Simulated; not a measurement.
# Mg (P6_3/mmc) as a conductor: channels at the Fermi level

Is Mg (P6_3/mmc) a good ballistic conductor?

Method: plane-wave DFT, PBE, PAW files; ballistic transport by layer matching (Landauer), zero bias.

### 1. The starting structure

The structure is hexagonal, space group P6_3/mmc (No. 194). Conventional cell: a = 3.209 Å, b = 3.209 Å, c = 5.210 Å, α = 90.00°, β = 90.00°, γ = 120.00°. Nearest to Mg lie 12 Mg at 3.20 to 3.21 Å.

### 2. The bulk crystal

A single point of the primitive cell comes first: the pressure and the density of states show where the cell and the Fermi level stand, and the states by energy give velocity sums over the whole Fermi surface.

Input file input.yaml:

```yaml
crystal:
  lattice:
    - [3.20927, 0.0, 0.0]
    - [-1.604635, 2.7793093476, 0.0]
    - [0.0, 0.0, 5.21033]
  atoms:
    - { symbol: Mg, position: [0.3333333333, 0.6666666667, 0.25] }
    - { symbol: Mg, position: [0.6666666667, 0.3333333333, 0.75] }
hamiltonian:
  xc: pbe
scf:
  occupations: { method: fermi_dirac, width: 0.1 }
kpoints:
  mp_grid: { grid: [15, 15, 8] }
output:
  states_by_energy: { minimum_broadening: 0.025 }
  dos: { projected: false, e_range: [-8, 6], de: 0.05 }
  forces: true
  stress: true
```

On the command line:

```
> dft run input.yaml --threads 4 --pin off --max-ram 14336MiB --backend cpu --events-out ev --progress --plain --runs-dir out
```

Numbers of over 12 decimals in the logs are rounded to 6 here.

What it wrote:

```text
Engine: dft, aarch64-unknown-linux-gnu
Pseudopotentials: kind: paw
Pseudopotential: Mg, paw, valence charge 10, recommended cutoff 420 eV (normal), Mg.paw
Functional definition: PBE
  parameter kappa = 0.804
  parameter beta = 0.066725
  exchange = pbe_x(kappa = kappa, mu = beta*pi^2/3)
  correlation = pbe_c(beta = beta)
Crystal: 2 atoms, lattice volume = 46.474 Å³
Basis set: ecut = 420 eV, 941 PW (Γ), exchange–correlation on 48×48×72 points (8 copies of the dense FFT grid, shifted against one another)
Bands: 14, of which v1, the nominal top of the filled ones, is band 10 counted from 1 (9 counted from 0)
Symmetry: 24 space group operations
Space group: P63/mmc (ITA 194), of the structure as read, at distance tolerance 3.6e-5 Å
k-points: 135 of 1800
Non-local potential: Mg, projectors of the file, l = 0: 3, l = 1: 2, l = 2: 1
PAW form: soft (Blöchl's): semilocal exchange-correlation on the pseudo side does not see the compensation charge
PAW one-centre angular grid: Mg, 110 points (default); XC on 64 Gauss nodes
Initial density: superposition of atomic densities (neutral atoms: chi_scale 0, normalization atom), corrected by the library's trained network
Initial wavefunctions: pseudopotential atomic-orbital guess
Functional: x = pbe(κ = 0.804, μ = 0.219515), c = pbe(β = 0.066725)
SCF iter   1: F=—  HF=-3847.618406 eV  |F-HF|=—  |Δ(HF+E_count)|=         —  Δρ=8.56e-4  dr2=3.96e-4  ethr=1.77e-3  ⟨swp⟩=5.0  Hψ=9509  notcnv=0
preconditioner: auto → none  [metal: Δε(μ)=0.044 eV  Ē_g=6.867 eV  σ=0.100 eV  W_gap=0.11  n_scr=8 (ndim 8)  ℏωp=10.9 eV  f_vac=0.000  D(μ)=0.89/eV (n_scr^D=2)  sad-step TF]
SCF iter   2: F=—  HF=-3847.618012 eV  |F-HF|=—  |Δ(HF+E_count)|=   3.95e-4  Δρ=5.60e-4  dr2=1.72e-4  ethr=1.98e-6  ⟨swp⟩=2.0  Hψ=3930  notcnv=0
SCF iter   3: F=—  HF=-3847.618028 eV  |F-HF|=—  |Δ(HF+E_count)|=   1.59e-5  Δρ=2.52e-4  dr2=1.48e-5  ethr=8.58e-7  ⟨swp⟩=2.0  Hψ=3257  notcnv=0
SCF iter   4: F=—  HF=-3847.618041 eV  |F-HF|=—  |Δ(HF+E_count)|=   1.30e-5  Δρ=9.75e-5  dr2=1.83e-6  ethr=7.38e-8  ⟨swp⟩=2.1  Hψ=3074  notcnv=0
iter 5 did not close the SCF: its close was put off for the readings that it lacked (scf_convergence_deferred on its scf_iter line)
SCF iter   5: F=-3847.618039 eV  HF=-3847.618039 eV  |F-HF|=1.10e-8  |Δ(HF+E_count)|=   1.86e-6  Δρ=8.89e-6  dr2=1.36e-8  ethr=9.14e-9  ⟨swp⟩=2.0  Hψ=3131  notcnv=0
SCF iter   6: F=-3847.618039 eV  HF=-3847.618039 eV  |F-HF|=4.10e-9  |Δ(HF+E_count)|=   1.15e-9  Δρ=3.81e-6  dr2=2.56e-9  ethr=6.78e-11  ⟨swp⟩=1.9  Hψ=5913  notcnv=0
SCF 1 converged in 6 iterations: F = -3847.618039 eV  dr2 = 2.56e-9
  greatest PAW one-centre occupation: 1.000 electrons in one spin orbital (limit 2), on the Mg atom at site 1 (counted from 0), in its partial waves of l = 0
NSCF: frozen V_eff on 8 k-points
SCF converged after 6 iterations
Free energy (F): -3847.618039 eV
Harris-Foulkes:  -3847.618039 eV  (|F-HF|=4.10e-9)
Internal energy: -3847.589482 eV  (E = F + TS)
E sigma→0 (E₀):  -3847.603760 eV
Entropy (-TS):   -0.028557 eV (-14.279 meV/atom)
Fermi energy:    5.552476 eV
--- Per-component energies (eV) ---
  E_band       = -717.096711
  E_kinetic    = 149.509847
  E_local      = -3250.355221  (includes V_loc(G=0)·N_el)
  E_nonlocal   = 191.375707
  E_hartree    = 1161.114060
  E_xc         = -56.722630
  E_vxc        = -73.168572  (∫ρ·V_xc dr)
  E_paw        = -585.113084  (= ΣΔE_a)
  E_vpaw       = -56.688983  (= ΣTr[D̂ρ^β])
  E_aug_tail   = -0.000008  (compensation charges beyond the density's cutoff)
  E_ewald      = -1457.398153
  E_smearing   = -0.028557  (= −TS)
  E_closure    = -0.000000  (closes the sum)
  Σ components = -3847.618039   (vs F -3847.618039, Δ=0.00e0)
--- Forces (eV/Å), atoms counted from 1 ---
  atom   1  Mg    -0.00000000    -0.00000000     0.00000000
  atom   2  Mg    -0.00000000     0.00000000     0.00000000
  max |Σ_I F_I| component: 1.39e-17 eV/Å
--- Stress (GPa, compression-positive) ---
       -0.224329       0.000000       0.000000
        0.000000      -0.224329       0.000000
        0.000000       0.000000      -0.782297
  P = ⅓ Tr σ = -0.4103 GPa (-4.103 kbar)
--- Band table (eV; the first three rows and the last of 135) ---
  k-point 0: bands = [... 6 lower, -37.2029, -37.2029, -1.3273, 3.8946, 4.3100, 16.4103, 16.4103, 16.5082]
  k-point 1: bands = [... 6 lower, -37.2031, -37.2031, -1.2402, 2.8395, 5.5154, 16.3865, 16.4793, 16.4793]
  k-point 2: bands = [... 6 lower, -37.2036, -37.2036, -0.9792, 1.7557, 7.0502, 14.4891, 16.6785, 16.6785]
  k-point 134: bands = [... 6 lower, -37.2100, -37.2100, 5.7577, 5.7577, 6.2329, 6.2329, 7.0688, 7.0688]
```

Run time: 75 s. Hardware: 4 threads of Arm Neoverse V1, shared host; peak memory 0.74 GiB; 4.8 min of CPU time.

Reading the cycles: dr2 is the Hartree energy of the density residual (eV), the measure of convergence; HF is the Harris–Foulkes estimate of the energy, which meets the free energy F at convergence.

Numbers from this step:

```yaml
free_energy: -3847.6180 eV
energy_at_zero_smearing: -3847.6038 eV
fermi_energy: 5.552 eV
pressure: -0.4103 GPa
```

Cut short of the highest computed levels, where the bands run out. The density of states by energy, zero at the Fermi level; read off at these points:

| energy (eV) | density of states (states/eV a cell) |
| --- | --- |
| -7.00 | 0 |
| -6.50 | 0.186 |
| -6.00 | 0.291 |
| -5.50 | 0.371 |
| -5.00 | 0.436 |
| -4.50 | 0.499 |
| -4.00 | 0.551 |
| -3.50 | 0.603 |
| -3.00 | 0.652 |
| -2.50 | 0.722 |
| -2.00 | 0.730 |
| -1.50 | 0.835 |
| -1.20 | 0.986 |
| -1.00 | 0.904 |
| -0.50 | 0.849 |
| 0.00 | 0.694 |
| 0.50 | 0.787 |
| 0.80 | 1.18 |
| 1.00 | 1.08 |
| 1.50 | 0.955 |
| 2.00 | 0.938 |
| 2.50 | 1.13 |
| 2.60 | 1.17 |
| 3.00 | 0.977 |

The pressure of -0.41 GPa shows that this functional would shrink the cell, by an amount that the stiffness sets; the lattice is kept as given.

### 3. Current along the normal of (001)

The cell is set up so that its first two vectors span the (001) plane. A perfect crystal passes every channel, so the count of right-moving states at the Fermi level is the result. The mesh across the current, 30×30, is finer than the density's, because channels open and close sharply across the zone. Energies from -0.27 to 0.27 eV in steps of 0.036 eV cover the slope of the Fermi function at 300 K, so the program can form a conductance.

Input file input.yaml:

```yaml
crystal:
  lattice:
    - [3.20927, 0.0, 0.0]
    - [-1.604635, 2.7793093476, 0.0]
    - [0.0, 0.0, 5.21033]
  atoms:
    - { symbol: Mg, position: [0.6666666667, 0.3333333333, 0.25] }
    - { symbol: Mg, position: [0.3333333333, 0.6666666667, 0.75] }
hamiltonian:
  xc: pbe
scf:
  occupations: { method: fermi_dirac, width: 0.1 }
kpoints:
  mp_grid: { grid: [14, 14, 8] }
output:
  transmission:
    leads: [[0, 0]]
    kmesh: [30, 30]
    e_range: [-0.27, 0.27]
    de: 0.036
```

What it wrote:

```text
[...]
Crystal: 2 atoms, lattice volume = 46.474 Å³
Basis set: ecut = 420 eV, 941 PW (Γ)
Bands: 14, of which v1, the nominal top of the filled ones, is band 10 counted from 1 (9 counted from 0)
Symmetry: 24 space group operations
[...]
k-points: 120 of 1568
[...]
SCF iter   1: F=—  HF=-3847.621363 eV  |F-HF|=—  |Δ(HF+E_count)|=         —  Δρ=8.55e-4  dr2=3.97e-4  ethr=1.77e-3  ⟨swp⟩=5.0  Hψ=8461  notcnv=0
[...]
SCF iter   6: F=-3847.620969 eV  HF=-3847.620969 eV  |F-HF|=3.21e-9  |Δ(HF+E_count)|=   3.42e-9  Δρ=3.41e-6  dr2=2.12e-9  ethr=4.91e-11  ⟨swp⟩=1.0  Hψ=5052  notcnv=0
SCF 1 converged in 6 iterations: F = -3847.620969 eV  dr2 = 2.12e-9
[...]
transmission: 70 of 637 steps passed
transmission: 133 of 637 steps passed
[...]
transmission: 637 of 637 steps passed
SCF converged after 6 iterations
Free energy (F): -3847.620969 eV
[...]
Internal energy: -3847.596315 eV  (E = F + TS)
E sigma→0 (E₀):  -3847.608642 eV
Entropy (-TS):   -0.024654 eV (-12.327 meV/atom)
Fermi energy:    5.577064 eV
[...]
--- Band table (eV; the first three rows and the last of 120) ---
  k-point 0: bands = [... 6 lower, -37.2026, -37.2026, -1.3273, 3.8946, 4.3100, 16.4104, 16.4104, 16.5081]
  k-point 1: bands = [... 6 lower, -37.2027, -37.2027, -1.2402, 2.8395, 5.5155, 16.3865, 16.4793, 16.4793]
  k-point 2: bands = [... 6 lower, -37.2032, -37.2032, -0.9792, 1.7557, 7.0502, 14.4891, 16.6786, 16.6786]
  k-point 119: bands = [... 6 lower, -37.2095, -37.2095, 5.5185, 5.5185, 6.1435, 6.1435, 7.4851, 7.4851]
--- Transmission ---
  basis      : 85 plane waves across, 7 finite elements along
  points     : 91, standing for a mesh of 30 x 30
  filling    : by the input's occupations and mesh, since the crystals that have channels conduct as metals do. If one of these is a semiconductor, that mesh has misplaced its level
  energies   : 16 from -0.270000 to 0.270000 eV about the Fermi level, 0.036000 eV apart; the leads are filled to 0.000000 eV, and channels, transmission and decay are at 0.018000 eV
  crystal 0  : Mg2, at the sites [0, 0], period 5.2103 Å: whole cells are its period
    offset         : up to 0.0000 Å between an atom of the period and one for which it stands
    filled         : 7.3 meV over the level at which it is neutral
    channels       : 9.144444e-1 a spin
    conductance    : 7.8279e14 S/m² at 300 K; may be off by some 0.0 % by where its bands' edges are placed, 7.5 % from the k-mesh, 0.3 % from the distance to neutral
    slowest decay  : 0.0089 /Å at (0.2667, 0.0000)
```

It took 25 s on 4 threads; peak memory 0.34 GiB.

Numbers from this step:

```
free energy                                : -3847.6210 eV
energy at zero smearing                    : -3847.6086 eV
Fermi energy                               : 5.577 eV
cell area                                  : 8.920 Å²
ballistic conductance of the lead          : 7.83e14 S/m²
estimated errors of the lead's conductance : 0, 7.5, 0.3 % (band edges, k-mesh, distance from neutral)
lead conductance per cell                  : 0.9011 G₀
```

Per spin. The open channels, zone mean, lead by energy, zero at the Fermi level:

| energy (eV) | open channels, zone mean, lead |
| --- | --- |
| -0.270 | 0.861 |
| -0.234 | 0.894 |
| -0.198 | 0.908 |
| -0.162 | 0.828 |
| -0.126 | 0.894 |
| -0.090 | 0.868 |
| -0.054 | 0.888 |
| -0.018 | 0.901 |
| 0.018 | 0.914 |
| 0.054 | 0.921 |
| 0.090 | 0.934 |
| 0.126 | 0.988 |
| 0.162 | 0.961 |
| 0.198 | 1.02 |
| 0.234 | 0.997 |
| 0.270 | 0.963 |

Open channels over k1 and k2. At -0.0180 eV from the Fermi level (the log's summary may quote the solved energy on the other side of it).

Ten even steps from '0' (0.00) to '9' (2.67), each cell a mean:
```
777503333333155777772023300777
773023333333322337777001300377
110333333333333331111000660011
133333220011022233331111697111
333333002233222013333333322133
333330033333333331033333300003
233330133333333333112333300330
033330333333333333332133320775
713330033333333333333003330777
770333033333333333333312331477
775133013333333333333330133077
777223312333333333333333033307
777703330133333333333333013323
177703333033333333333333303333
105500333312233333333333203333
320000333332013333333333003333
333011333333331033333330033333
222279522223333111022001133333
000028700001113333222223333311
777100400077771133333333333017
777700331047777733233333330377
777700333202777777511333310777
```
Columns: k1 (b1) from -0.5 to 0.467; rows upwards: k2 (b2) from -0.5 to 0.467.

The program's largest error estimate for it is 7.5 %, from the k-mesh.

By hand: G/A = G0 N/A = 7.748×10⁻⁵ S × 0.9011 / 8.920×10⁻²⁰ m² = 0.783×10¹⁵ S/m², with N the thermal mean of the channels per spin.

### 4. Current along the normal of (100)

The cell is set up so that its first two vectors span the (100) plane. A perfect crystal passes every channel, so the count of right-moving states at the Fermi level is the result.

System of this step: Mg. It takes space group P6_3/mmc (No. 194, hexagonal). The conventional cell has a = 3.209 Å, b = 3.209 Å, c = 5.210 Å, α = 90.00°, β = 90.00°, γ = 120.00°. Nearest to Mg lie 12 Mg at 3.20 to 3.21 Å. built on the (1 0 0) plane.

Input file input.yaml:

```yaml
crystal:
  lattice:
    - [3.20927, 0.0, 0.0]
    - [0.0, 5.21033, 0.0]
    - [0.0, 0.0, 5.5586186952]
  atoms:
    - { symbol: Mg, position: [0.5, 0.75, 0.1666666667] }
    - { symbol: Mg, position: [0.0, 0.25, 0.3333333333] }
    - { symbol: Mg, position: [0.0, 0.75, 0.6666666667] }
    - { symbol: Mg, position: [0.5, 0.25, 0.8333333333] }
hamiltonian:
  xc: pbe
scf:
  occupations: { method: fermi_dirac, width: 0.1 }
kpoints:
  mp_grid: { grid: [12, 8, 7] }
output:
  transmission:
    leads: [[0, 0]]
    kmesh: [26, 16]
    e_range: [-0.27, 0.27]
    de: 0.036
```

What it wrote:

```text
[...]
Crystal: 4 atoms, lattice volume = 92.948 Å³
Basis set: ecut = 420 eV, 1857 PW (Γ)
Bands: 24, of which v1, the nominal top of the filled ones, is band 20 counted from 1 (19 counted from 0)
Symmetry: 16 space group operations
[...]
k-points: 140 of 672
[...]
SCF iter   1: F=—  HF=-7695.234874 eV  |F-HF|=—  |Δ(HF+E_count)|=         —  Δρ=7.99e-4  dr2=6.84e-4  ethr=1.77e-3  ⟨swp⟩=7.0  Hψ=33531  notcnv=0  defer=26
automatic band count: the SCF goes on with 28 bands, as 24 were too few: the levels above may hold too much charge
[...]
SCF iter   2: F=—  HF=-7695.234403 eV  |F-HF|=—  |Δ(HF+E_count)|=   4.71e-4  Δρ=5.40e-4  dr2=3.28e-4  ethr=1.71e-6  ⟨swp⟩=1.6  Hψ=5848  notcnv=0  defer=34
[...]
SCF iter   6: F=-7695.234412 eV  HF=-7695.234412 eV  |F-HF|=1.35e-8  |Δ(HF+E_count)|=   2.77e-7  Δρ=5.10e-6  dr2=1.07e-8  ethr=2.50e-10  ⟨swp⟩=4.6  Hψ=10288  notcnv=0
SCF 1 converged in 6 iterations: F = -7695.234412 eV  dr2 = 1.07e-8
[...]
transmission: 117 of 1134 steps passed
transmission: 234 of 1134 steps passed
[...]
transmission: 1134 of 1134 steps passed
SCF converged after 6 iterations
Free energy (F): -7695.234412 eV
[...]
Internal energy: -7695.179064 eV  (E = F + TS)
E sigma→0 (E₀):  -7695.206738 eV
Entropy (-TS):   -0.055348 eV (-13.837 meV/atom)
Fermi energy:    5.559671 eV
[...]
--- Band table (eV; the first three rows and the last of 140) ---
  k-point 0: bands = [... 16 lower, -1.3273, 3.4331, 3.4366, 3.8947, 4.3098, 8.1950, 8.5650, 8.7971, ... 4 higher]
  k-point 1: bands = [... 16 lower, -1.2274, 2.1996, 3.9856, 4.4070, 4.8163, 7.1735, 7.8708, 9.7717, ... 4 higher]
  k-point 2: bands = [... 16 lower, -0.9281, 1.1375, 4.2584, 4.6958, 6.0700, 6.1722, 7.2105, 11.3275, ... 4 higher]
  k-point 139: bands = [... 16 lower, 4.3512, 4.3512, 4.3512, 4.3512, 5.2685, 5.2685, 5.2685, 5.2685, ... 4 higher]
--- Transmission ---
  basis      : 151 plane waves across, 9 finite elements along
  points     : 126, standing for a mesh of 26 x 16
[...]
crystal 0  : Mg4, at the sites [0, 0], period 5.5586 Å: whole cells are its period
[...]
filled         : 9.3 meV under the level at which it is neutral
    channels       : 1.713942e0 a spin
[...]
slowest decay  : 0.0112 /Å at (0.2308, 0.2500)
```

Elapsed: 4.5 min, on 4 threads; peak memory 0.51 GiB; 13 min of CPU time.

This step gave:

- free energy: -7695.2344 eV
- energy at zero smearing: -7695.2067 eV
- Fermi energy: 5.560 eV
- cell area: 16.72 Å²
- ballistic conductance of the lead: 7.72e14 S/m²
- estimated errors of the lead's conductance: 0, 8.2, 0.5 % (band edges, k-mesh, distance from neutral)
- lead conductance per cell: 1.666 G₀

Per spin. Table of open channels, zone mean, lead by energy, zero at the Fermi level:

| energy (eV) | open channels, zone mean, lead |
| --- | --- |
| -0.270 | 1.49 |
| -0.234 | 1.60 |
| -0.198 | 1.57 |
| -0.162 | 1.57 |
| -0.126 | 1.57 |
| -0.090 | 1.56 |
| -0.054 | 1.57 |
| -0.018 | 1.67 |
| 0.018 | 1.71 |
| 0.054 | 1.74 |
| 0.090 | 1.76 |
| 0.126 | 1.70 |
| 0.162 | 1.68 |
| 0.198 | 1.67 |
| 0.234 | 1.64 |
| 0.270 | 1.69 |

Open channels over k1 and k2. At -0.0180 eV from the Fermi level (the log's summary may quote the solved energy on the other side of it).

Ten even steps from '_' (0.00) to '@' (4.00):
```
@@@@++__++++______++++++++++++++++++______++++__++@@
@@@@++##::++______++++++++++++++++++______++::##++@@
@@++##::__++++______++++++++++++++______++++__::##++
__::##::::++++++__________++__________++++++::::##::
++::::::::++++++++__________________++++++++::::::::
++++::::::##++++++++++__::::::__++++++++++##::::::++
++++++######++++######################++++######++++
++++++++######################################++++++
++++++######++++######################++++######++++
++++::::::##++++++++++__::::::__++++++++++##::::::++
++::::::::++++++++__________________++++++++::::::::
__::##::::++++++__________++__________++++++::::##::
@@++##::__++++______++++++++++++++______++++__::##++
@@@@++##::++______++++++++++++++++++______++::##++@@
@@@@++__++++______++++++++++++++++++______++++__++@@
@@@@@@__++++______++++++++++++++++++______++++__@@@@
```
Columns: k1 (b1) from -0.5 to 0.462; rows upwards: k2 (b2) from -0.5 to 0.438.

K parallel (0, 0); listed up to 1.5 Å⁻¹. Table of Im kz of the slowest decaying states by energy, zero at the Fermi level:

| energy (eV) | decay 1 (Å⁻¹) | decay 2 (Å⁻¹) |
| --- | --- | --- |
| -0.270 | 1.39 | - |
| -0.234 | 1.38 | - |
| -0.198 | 1.38 | 1.50 |
| -0.162 | 1.38 | 1.50 |
| -0.126 | 1.37 | 1.49 |
| -0.090 | 1.37 | 1.49 |
| -0.054 | 1.37 | 1.48 |
| -0.018 | 1.36 | 1.48 |
| 0.018 | 1.36 | 1.48 |
| 0.054 | 1.36 | 1.47 |
| 0.090 | 1.36 | 1.47 |
| 0.126 | 1.35 | 1.46 |
| 0.162 | 1.35 | 1.46 |
| 0.198 | 1.35 | 1.45 |
| 0.234 | 1.34 | 1.45 |
| 0.270 | 1.34 | 1.45 |

The ballistic conductance of the lead is 7.7e14 S/m², 1.4 % under the 7.8e14 S/m² of the last finished run, within the error estimates, leads' steps apart, of 7.5 and 8.2 %.

(Part 1 of 2 ends here.)

[Logs are printed without paths, hosts, clocks, repeated set-up lines and the standing remarks that a program may print on its own settings, such as how far it seeks lower states.]

[Hosts, paths, dates, database ids (printed as entryN), source tags and the programs' standing remarks are cut or masked in the printed files.]
